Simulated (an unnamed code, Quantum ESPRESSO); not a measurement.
# Ta (Im-3m): what goes wrong in a phonon run

What do faulty inputs do to a phonon run on Ta (Im-3m)?

Program: Quantum ESPRESSO 7.5. Level of theory: DFT PBE, scalar-relativistic, plane waves, PseudoDojo norm-conserving pseudopotentials. Results are calculated unless marked as measured.

## Step 1: Set-up

The structure is cubic, space group Im-3m (No. 229). Conventional cell: a = 3.320 Å, b = 3.320 Å, c = 3.320 Å, α = 90.00°, β = 90.00°, γ = 90.00°. Nearest to Ta lie 8 Ta at 2.87 Å.

## Step 2: Self-consistent run for the response

Perturbation theory inherits every error of the wavefunctions, so the threshold is set near the limit of the arithmetic. Occupations are smeared.

scf.in

```
&control
   calculation = 'scf'
   prefix = 'x'
   outdir = './tmp'
   pseudo_dir = './pseudo'
   tprnfor = .true.
   tstress = .true.
/
&system
   ibrav = 0
   nat = 1
   ntyp = 1
   ecutwfc = 58.0
   occupations = 'smearing'
   smearing = 'gaussian'
   degauss = 0.02
/
&electrons
   conv_thr = 1.0d-12
   mixing_beta = 0.7
   electron_maxstep = 100
/
ATOMIC_SPECIES
 Ta    180.9479  Ta.upf
CELL_PARAMETERS angstrom
     1.659832312    1.659832312    1.659832312
    -1.659832312    1.659832312    1.659832312
    -1.659832312   -1.659832312    1.659832312
ATOMIC_POSITIONS crystal
 Ta     0.000000000   0.000000000   0.000000000
K_POINTS automatic
 16 16 16 0 0 0
```

Run with:

```bash
$ OMP_NUM_THREADS=1 mpirun -n 4 pw.x -nk 4 -in scf.in > scf.out
```

The log of the run:

```text
[banners, grids, parts of the stress and lines that vanish by symmetry left out]
Program PWSCF v.7.5
     Message from routine setup:
     using ibrav=0 with symmetry is DISCOURAGED, use correct ibrav instead
[...]
kinetic-energy cutoff     =      58.0000  Ry
     charge density cutoff     =     232.0000  Ry
     scf convergence threshold =      1.0E-12
[...]
Exchange-correlation= PBE
                           (   1   4   3   4   0   0   0)
[...]
48 Sym. Ops., with inversion, found
[...]
number of k points=   145  Gaussian smearing, width (Ry)=  0.0200
[...]
End of self-consistent calculation
[...]
the Fermi energy is    18.1411 ev
!    total energy              =    -130.20902237 Ry
[...]
convergence has been achieved in   8 iterations
[...]
atom    1 type  1   force =     0.00000000    0.00000000    0.00000000
     Total force =     0.000000     Total SCF correction =     0.000000
[...]
total   stress  (Ry/bohr**3)                   (kbar)     P=        2.49
[...]
XML data file, charge density, pseudopotentials, collected wavefunctions

   JOB DONE.
```

It took 6.8 s on 4 MPI ranks of Arm Neoverse V1, shared host; 27 s of CPU time.

This step gave:

| Property | Result |
| --- | --- |
| volume per atom | 18.29 Å³ |
| pressure | 0.2490 GPa |

The cell stands at 0.25 GPa, close enough for stiff modes, while soft ones can move.

## Step 3: Linear response on the mesh

Linear response treats each wavevector in the unit cell, with no supercell; the 4×4×4 mesh fixes the range of the force constants to be had. The change of the potential is kept for the electron-phonon matrix elements.

ph.in

```
phonons
&inputph
   prefix = 'x'
   outdir = './tmp'
   fildyn = 'x.dyn'
   tr2_ph = 1.0d-18
   alpha_mix(1) = 0.4
   nmix_ph = 8
   ldisp = .true.
   nq1 = 4
   nq2 = 4
   nq3 = 4
   electron_phonon = 'interpolated'
   fildvscf = 'dvscf'
   el_ph_sigma = 0.005
   el_ph_nsigma = 10
/
```

Run with:

```bash
$ OMP_NUM_THREADS=1 mpirun -n 4 ph.x -nk 4 -in ph.in > ph.out
```

The log of the run:

```text
[banners, grids, parts of the stress and lines that vanish by symmetry left out]
[banner, memory and clock lines left out]
Program PHONON v.7.5

     ./tmp/x.save/

     IMPORTANT: XC functional enforced from input :
     Exchange-correlation= PBE
                           (   1   4   3   4   0   0   0)
     Any further DFT definition will be discarded
     Please, verify this is what you really want

     G-vector sticks info

     Reading collected, re-writing distributed wavefunctions in ./tmp/

     Dynamical matrices for ( 4, 4, 4)  uniform grid of q-points
     (   8 q-points):
       N         xq(1)         xq(2)         xq(3)
       1   0.000000000   0.000000000   0.000000000
       2   0.000000000  -0.216506351   0.216506351
[...]
Number and degeneracy of irreps per q-point
       N         xq(1)         xq(2)         xq(3)   N irreps
       1   0.000000000   0.000000000   0.000000000       1
        3
       2   0.000000000  -0.216506351   0.216506351       3
     No degeneracy
[...]
No degeneracy
[...]
No degeneracy
[...]
1   2
[...]
No degeneracy
       7   0.433012702  -0.433012702   0.433012702       1
        3
       8   0.000000000   0.000000000  -0.866025404       1
        3

     Saving dvscf to file. Distribute only q points, not irreducible representations.

     Calculation of q =    0.0000000   0.0000000   0.0000000

     phonons

     bravais-lattice index     =            0
     lattice parameter (alat)  =       5.4328  a.u.
     unit-cell volume          =     123.4381 (a.u.)^3
     number of atoms/cell      =            1
     number of atomic types    =            1
     kinetic-energy cut-off    =      58.0000  Ry
     charge density cut-off    =     232.0000  Ry
     convergence threshold     =      1.0E-18
     beta                      =       0.4000
     number of iterations used =            8
     Exchange-correlation= PBE
                           (   1   4   3   4   0   0   0)

     celldm(1)=    5.43280  celldm(2)=    0.00000  celldm(3)=    0.00000
     celldm(4)=    0.00000  celldm(5)=    0.00000  celldm(6)=    0.00000

     crystal axes: (cart. coord. in units of alat)
               a(1) = (  0.5774  0.5774  0.5774 )
               a(2) = ( -0.5774  0.5774  0.5774 )
               a(3) = ( -0.5774 -0.5774  0.5774 )

     reciprocal axes: (cart. coord. in units 2 pi/alat)
               b(1) = (  0.8660  0.0000  0.8660 )
               b(2) = ( -0.8660  0.8660  0.0000 )
               b(3) = (  0.0000 -0.8660  0.8660 )

     Atoms inside the unit cell:

     Cartesian axes

     site n.  atom      mass           positions (alat units)
        1  Ta    180.9479   tau(    1) = (    0.00000    0.00000    0.00000  )

     Computing dynamical matrix for
                    q = (   0.0000000   0.0000000   0.0000000 )

     49 Sym.Ops. (with q -> -q+G )

     G cutoff =  173.4505  (   7395 G-vectors)     FFT grid: ( 27, 27, 27)

     number of k points=   145  Gaussian smearing, width (Ry)=  0.0200

     PseudoPot. # 1 for Ta read from file:
     ./pseudo/Ta.upf
     Pseudo is Norm-conserving + core correction, Zval = 13.0

     Mode symmetry, O_h (m-3m)  point group:

     Atomic displacements:
     There are    1 irreducible representations

     Representation     1      3 modes -  To be done

     Alpha used in Ewald sum =   2.3000

     Representation #   1 modes #   1   2   3

     Self-consistent Calculation
      iter #   1   av.it.:   7.2
      thresh= 1.000E-02 alpha_mix =  0.400 |ddv_scf|^2 =  3.929E-06
      iter #   2   av.it.:  10.0
      thresh= 1.982E-04 alpha_mix =  0.400 |ddv_scf|^2 =  4.893E-07
[...]
End of self-consistent calculation

     Convergence has been achieved

     Number of q in the star =    1
     List of q in the star:
[...]
Diagonalizing the dynamical matrix

     q = (    0.000000000   0.000000000   0.000000000 )

 **************************************************************************
     freq (    1) =       0.023255 [THz] =       0.775699 [cm-1]
     freq (    2) =       0.023255 [THz] =       0.775699 [cm-1]
     freq (    3) =       0.023255 [THz] =       0.775699 [cm-1]
 **************************************************************************

     Mode symmetry, O_h (m-3m)  point group:

     freq (   1-   3) =          0.8  [cm-1]   --> T_1u G_15  G_4- I
     Electron-phonon interaction  ...

     [... narrower broadenings left out ...]
     Gaussian Broadening:   0.020 Ry, ngauss=   0
     DOS =  9.152766 states/spin/Ry/Unit Cell at Ef= 18.146478 eV
     lambda(    1)=  0.0000   gamma=    0.00 GHz
     lambda(    2)=  0.0000   gamma=    0.00 GHz
     lambda(    3)=  0.0000   gamma=    0.00 GHz
     [... wider broadenings left out ...]

     Number of q in the star =    1
     List of q in the star:
[...]
Calculation of q =    0.0000000  -0.2165064   0.2165064
     [... set-up and bands at k+q left out ...]

     Mode symmetry, C_2v (mm2)  point group:

     Atomic displacements:
     There are    3 irreducible representations

     Representation     1      1 modes -  To be done

[...]
Message from routine init_vloc:
     Interpolation table for Vloc re-allocated

     Alpha used in Ewald sum =   2.3000

     Representation #   1 mode #   1

     Self-consistent Calculation

[...]
[... iterations left out ...]
[...]
End of self-consistent calculation

     Convergence has been achieved

     Representation #   2 mode #   2

[...]
[... iterations left out ...]
[...]
Convergence has been achieved

[...]
Convergence has been achieved

[...]
Diagonalizing the dynamical matrix

     q = (    0.000000000  -0.216506351   0.216506351 )

[...]
freq (    1) =       1.740905 [THz] =      58.070324 [cm-1]
     freq (    2) =       2.311857 [THz] =      77.115255 [cm-1]
     freq (    3) =       3.398254 [THz] =     113.353560 [cm-1]
[...]
Mode symmetry, C_2v (mm2)  point group:

     freq (   1-   1) =         58.1  [cm-1]   --> B_1  D_3  S_3
     freq (   2-   2) =         77.1  [cm-1]   --> B_2  D_4  S_4
     freq (   3-   3) =        113.4  [cm-1]   --> A_1  D_1  S_1
     Electron-phonon interaction  ...

     [... narrower broadenings left out ...]
     Gaussian Broadening:   0.020 Ry, ngauss=   0
     DOS =  9.152766 states/spin/Ry/Unit Cell at Ef= 18.146478 eV
     lambda(    1)=  0.4182   gamma=   11.08 GHz
     lambda(    2)=  0.1973   gamma=    9.22 GHz
     lambda(    3)=  0.2730   gamma=   27.55 GHz
     [... wider broadenings left out ...]

[...]
[... set-up and bands at k+q left out ...]

     Mode symmetry, D_2h (mmm)  point group:

[...]
Convergence has been achieved

[...]
Convergence has been achieved

[...]
Convergence has been achieved

[...]
q = (    0.000000000   0.433012702  -0.433012702 )

[...]
freq (    1) =       2.613339 [THz] =      87.171608 [cm-1]
     freq (    2) =       4.103337 [THz] =     136.872575 [cm-1]
     freq (    3) =       4.286030 [THz] =     142.966567 [cm-1]
[...]
Mode symmetry, D_2h (mmm)  point group:

     freq (   1-   1) =         87.2  [cm-1]   --> B_2u
     freq (   2-   2) =        136.9  [cm-1]   --> B_3u
     freq (   3-   3) =        143.0  [cm-1]   --> B_1u
[...]
lambda(    1)=  0.3527   gamma=   21.05 GHz
     lambda(    2)=  0.5712   gamma=   84.06 GHz
     lambda(    3)=  0.1230   gamma=   19.75 GHz
[...]
Mode symmetry, C_s (m)     point group:

[...]
Convergence has been achieved

[...]
Convergence has been achieved

[...]
Convergence has been achieved

[...]
q = (   -0.216506351   0.649519053  -0.433012702 )

[...]
freq (    1) =       2.717185 [THz] =      90.635534 [cm-1]
     freq (    2) =       3.094630 [THz] =     103.225750 [cm-1]
     freq (    3) =       4.388194 [THz] =     146.374401 [cm-1]
[...]
Mode symmetry, C_s (m)     point group:

     freq (   1-   1) =         90.6  [cm-1]   --> A'
     freq (   2-   2) =        103.2  [cm-1]   --> A''
     freq (   3-   3) =        146.4  [cm-1]   --> A'
[...]
lambda(    1)=  0.3576   gamma=   23.08 GHz
     lambda(    2)=  0.3688   gamma=   30.87 GHz
     lambda(    3)=  0.2171   gamma=   36.54 GHz
[...]
Mode symmetry, C_4v (4mm)  point group:

[...]
Convergence has been achieved

     Representation #   2 modes #   2   3

[...]
Convergence has been achieved

[...]
q = (    0.000000000   0.000000000   0.433012702 )

[...]
freq (    1) =       3.197076 [THz] =     106.642977 [cm-1]
     freq (    2) =       3.197076 [THz] =     106.642977 [cm-1]
     freq (    3) =       4.195792 [THz] =     139.956542 [cm-1]
[...]
Mode symmetry, C_4v (4mm)  point group:

     freq (   1-   2) =        106.6  [cm-1]   --> E    G_5 D_5
     freq (   3-   3) =        140.0  [cm-1]   --> A_1  G_1 D_1
[...]
lambda(    1)=  0.3257   gamma=   29.10 GHz
     lambda(    2)=  0.3262   gamma=   29.14 GHz
     lambda(    3)=  0.2614   gamma=   40.22 GHz
[...]
Mode symmetry, C_2v (mm2)  point group:

[...]
Convergence has been achieved

     Representation #   2 mode #   2

[...]
Convergence has been achieved

     Representation #   3 mode #   3

[...]
Convergence has been achieved

[...]
q = (    0.000000000   0.649519053  -0.216506351 )

[...]
freq (    1) =       3.366264 [THz] =     112.286465 [cm-1]
     freq (    2) =       4.233330 [THz] =     141.208686 [cm-1]
     freq (    3) =       4.583836 [THz] =     152.900324 [cm-1]
[...]
Mode symmetry, C_2v (mm2)  point group:

     freq (   1-   1) =        112.3  [cm-1]   --> A_1  D_1  S_1
     freq (   2-   2) =        141.2  [cm-1]   --> B_2  D_4  S_4
     freq (   3-   3) =        152.9  [cm-1]   --> B_1  D_3  S_3
[...]
lambda(    1)=  0.4354   gamma=   43.12 GHz
     lambda(    2)=  0.3122   gamma=   48.90 GHz
     lambda(    3)=  0.0884   gamma=   16.23 GHz
[...]
Calculation of q =    0.4330127  -0.4330127   0.4330127
     [... set-up and bands at k+q left out ...]

     Mode symmetry, T_d (-43m)  point group:

     Atomic displacements:
     There are    1 irreducible representations

     Representation     1      3 modes -  To be done

     Alpha used in Ewald sum =   2.3000

     Representation #   1 modes #   1   2   3

     Self-consistent Calculation

[...]
[... iterations left out ...]
[...]
End of self-consistent calculation

     Convergence has been achieved

[...]
Diagonalizing the dynamical matrix

     q = (    0.433012702  -0.433012702   0.433012702 )

[...]
freq (    1) =       3.591398 [THz] =     119.796129 [cm-1]
     freq (    2) =       3.591398 [THz] =     119.796129 [cm-1]
     freq (    3) =       3.591398 [THz] =     119.796129 [cm-1]
[...]
Mode symmetry, T_d (-43m)  point group:

     freq (   1-   3) =        119.8  [cm-1]   --> T_2  G_15 P_4
     Electron-phonon interaction  ...

     [... narrower broadenings left out ...]
     Gaussian Broadening:   0.020 Ry, ngauss=   0
     DOS =  9.152766 states/spin/Ry/Unit Cell at Ef= 18.146478 eV
     lambda(    1)=  0.4909   gamma=   55.35 GHz
     lambda(    2)=  0.4853   gamma=   54.70 GHz
     lambda(    3)=  0.4838   gamma=   54.55 GHz
     [... wider broadenings left out ...]

[...]
Calculation of q =    0.0000000   0.0000000  -0.8660254
     [... set-up and bands at k+q left out ...]

     Mode symmetry, O_h (m-3m)  point group:

     Atomic displacements:
     There are    1 irreducible representations

     Representation     1      3 modes -  To be done

     Alpha used in Ewald sum =   2.3000

     Representation #   1 modes #   1   2   3

     Self-consistent Calculation

      iter #   1   av.it.:   7.7
      thresh= 1.000E-02 alpha_mix =  0.400 |ddv_scf|^2 =  2.706E-05

      [... iterations left out ...]
      iter #   9   av.it.:  11.1
      thresh= 1.151E-09 alpha_mix =  0.400 |ddv_scf|^2 =  5.879E-19

     End of self-consistent calculation

     Convergence has been achieved

     Number of q in the star =    1
     List of q in the star:
          1   0.000000000   0.000000000  -0.866025404

     Diagonalizing the dynamical matrix

     q = (    0.000000000   0.000000000  -0.866025404 )

 **************************************************************************
     freq (    1) =       4.847448 [THz] =     161.693449 [cm-1]
     freq (    2) =       4.847448 [THz] =     161.693449 [cm-1]
     freq (    3) =       4.847448 [THz] =     161.693449 [cm-1]
 **************************************************************************

     Mode symmetry, O_h (m-3m)  point group:

     freq (   1-   3) =        161.7  [cm-1]   --> T_1u G_15  G_4-
     Electron-phonon interaction  ...

     [... narrower broadenings left out ...]
     Gaussian Broadening:   0.020 Ry, ngauss=   0
     DOS =  9.152766 states/spin/Ry/Unit Cell at Ef= 18.146478 eV
     lambda(    1)=  0.1084   gamma=   22.26 GHz
     lambda(    2)=  0.1083   gamma=   22.24 GHz
     lambda(    3)=  0.1130   gamma=   23.21 GHz
     [... wider broadenings left out ...]

     Number of q in the star =    1
     List of q in the star:
          1   0.000000000   0.000000000  -0.866025404


[key lines of the parts left out:]
the Fermi energy is    18.1411 ev
```

Elapsed: 43 min, on 4 MPI ranks.

Read from the output:

```
largest acoustic frequency at the zone centre before the sum rule  : 0.78 cm⁻¹
lowest mode on the q mesh (acoustic ones at the zone centre apart) : 58.07 cm⁻¹
```

Frequencies (cm⁻¹) at each irreducible wavevector; negative means imaginary. Frequencies by wavevector:

| q (fractions) | star | mode 1 | mode 2 | mode 3 |
| --- | --- | --- | --- | --- |
| 0 0 0 | 1 | 0.78 | 0.78 | 0.78 |
| 0 0 0.25 | 12 | 58.07 | 77.12 | 113.3 |
| 0 0 -0.5 | 6 | 87.17 | 136.9 | 143 |
| 0 0.25 -0.5 | 24 | 90.64 | 103.2 | 146.4 |
| 0.25 0.25 0.25 | 6 | 106.6 | 106.6 | 140 |
| 0.25 0.25 -0.5 | 12 | 112.3 | 141.2 | 152.9 |
| 0.25 -0.25 0.25 | 2 | 119.8 | 119.8 | 119.8 |
| -0.5 -0.5 -0.5 | 1 | 161.7 | 161.7 | 161.7 |

Couplings of single modes at a Gaussian broadening of 0.02 Ry, as ph.x prints them; it sets λ to zero for modes under 20 cm⁻¹. Mode couplings:

| q (fractions) | mode | frequency (cm⁻¹) | λ | linewidth γ (GHz) |
| --- | --- | --- | --- | --- |
| 0 0 0.25 | 1 | 58.07 | 0.4182 | 11.08 |
| 0 0 0.25 | 2 | 77.12 | 0.1973 | 9.22 |
| 0 0 0.25 | 3 | 113.3 | 0.273 | 27.55 |
| 0 0 -0.5 | 1 | 87.17 | 0.3527 | 21.05 |
| 0 0 -0.5 | 2 | 136.9 | 0.5712 | 84.06 |
| 0 0 -0.5 | 3 | 143 | 0.123 | 19.75 |
| 0 0.25 -0.5 | 1 | 90.64 | 0.3576 | 23.08 |
| 0 0.25 -0.5 | 2 | 103.2 | 0.3688 | 30.87 |
| 0 0.25 -0.5 | 3 | 146.4 | 0.2171 | 36.54 |
| 0.25 0.25 0.25 | 1 | 106.6 | 0.3257 | 29.1 |
| 0.25 0.25 0.25 | 2 | 106.6 | 0.3262 | 29.14 |
| 0.25 0.25 0.25 | 3 | 140 | 0.2614 | 40.22 |
| 0.25 0.25 -0.5 | 1 | 112.3 | 0.4354 | 43.12 |
| 0.25 0.25 -0.5 | 2 | 141.2 | 0.3122 | 48.9 |
| 0.25 0.25 -0.5 | 3 | 152.9 | 0.0884 | 16.23 |
| 0.25 -0.25 0.25 | 1 | 119.8 | 0.4909 | 55.35 |
| 0.25 -0.25 0.25 | 2 | 119.8 | 0.4853 | 54.7 |
| 0.25 -0.25 0.25 | 3 | 119.8 | 0.4838 | 54.55 |
| -0.5 -0.5 -0.5 | 1 | 161.7 | 0.1084 | 22.26 |
| -0.5 -0.5 -0.5 | 2 | 161.7 | 0.1083 | 22.24 |
| -0.5 -0.5 -0.5 | 3 | 161.7 | 0.113 | 23.21 |

The acoustic modes at Γ come out as far as 0.8 cm⁻¹ from zero, where they should vanish, a small numerical error.

## Step 4: Response at one wavevector: a misspelt key

It starts from a fresh copy of the ground state of step 2.

ph.in

```
phonons
&inputph
   prefix = 'x'
   outdir = './tmp'
   fildyn = 'b.dyn'
   tr2_ph = 1.0d-18
   alpha_mix(1) = 0.4
   nmix_ph = 8
   tr2ph = 1.0d-14
/
0.433012701892 -0.433012701892 0.866025403784
```

The log of the run:

```text
[banner, memory and clock lines left out]
Program PHONON v.7.5

 %%%%%%%%%%%%%%%%%%%%%%%%%%%%%%%%%%%%%%%%%%%%%%%%%%%%%%%%%%%%%%%%%%%%%%%%%%%%%%
     Error in routine  read_namelists (1):
      bad line in namelist &inputph: "   tr2ph = 1.0d-14" (error could be in the previous line)
 %%%%%%%%%%%%%%%%%%%%%%%%%%%%%%%%%%%%%%%%%%%%%%%%%%%%%%%%%%%%%%%%%%%%%%%%%%%%%%

     stopping ...
```

Wall time 0.52 s (4 MPI ranks).

The program refused the input: “Error in routine read_namelists (1): bad line in namelist &inputph: " tr2ph = 1.0d-14" (error could be in the previous line)”.

The fault: a misspelt key.

The parser knows a fixed set of names; the spelling has to be mended.

## Step 5: Response at one wavevector: too few response iterations

A fault is put into the input on purpose.

It starts from a fresh copy of the ground state of step 2.

Changes to ph.in since step 4:

```diff
@@ -8,3 +8,3 @@
    nmix_ph = 8
-   tr2ph = 1.0d-14
+   niter_ph = 3
 /
```

The log of the run:

```text
[banners, grids, parts of the stress and lines that vanish by symmetry left out]
[banner, memory and clock lines left out]
Program PHONON v.7.5

[...]
Exchange-correlation= PBE
                           (   1   4   3   4   0   0   0)
[...]
kinetic-energy cutoff     =      58.0000  Ry
     charge density cutoff     =     232.0000  Ry
     Exchange-correlation= PBE
                           (   1   4   3   4   0   0   0)
[...]
48 Sym. Ops., with inversion, found
[...]
number of k points=  1242  Gaussian smearing, width (Ry)=  0.0200
[...]
End of band structure calculation
[...]
the Fermi energy is    18.1411 ev
[...]
kinetic-energy cut-off    =      58.0000  Ry
     charge density cut-off    =     232.0000  Ry
     convergence threshold     =      1.0E-18
[...]
Exchange-correlation= PBE
                           (   1   4   3   4   0   0   0)
[...]
q = (   0.4330127  -0.4330127   0.8660254 )
      9 Sym.Ops. (with q -> -q+G )
     G cutoff =  173.4505  (   7395 G-vectors)     FFT grid: ( 27, 27, 27)
     number of k points=  1242  Gaussian smearing, width (Ry)=  0.0200
[...]
Mode symmetry, D_2h (mmm)  point group:
[...]
Representation #   1 mode #   1
[...]
End of self-consistent calculation

     No convergence has been achieved
```

The job ended after 39 s (4 MPI ranks).

The run stopped without converging: “No convergence has been achieved”.

The fault: too few response iterations.

The loop was cut before tr2_ph was met; niter_ph has to be raised, or the run recovered.

## Step 6: Summary of results

- A misspelt key (ph.x): refused: Error in routine read_namelists (1): bad line in namelist &inputph: " tr2ph = 1.0d-14" (error could be in the previous line)
- Too few response iterations (ph.x): not converged: No convergence has been achieved

In words: An error message ends the chain for a misspelt key. With too few response iterations the run ends without a converged result.

[Host names and launcher messages were left out of these logs when they were recorded.]

[Logs are printed without paths, hosts, clocks, repeated set-up lines and the standing remarks that a program may print on its own settings, such as how far it seeks lower states.]

[Hosts, paths, dates, database ids (printed as entryN), source tags and the programs' standing remarks are cut or masked in the printed files.]
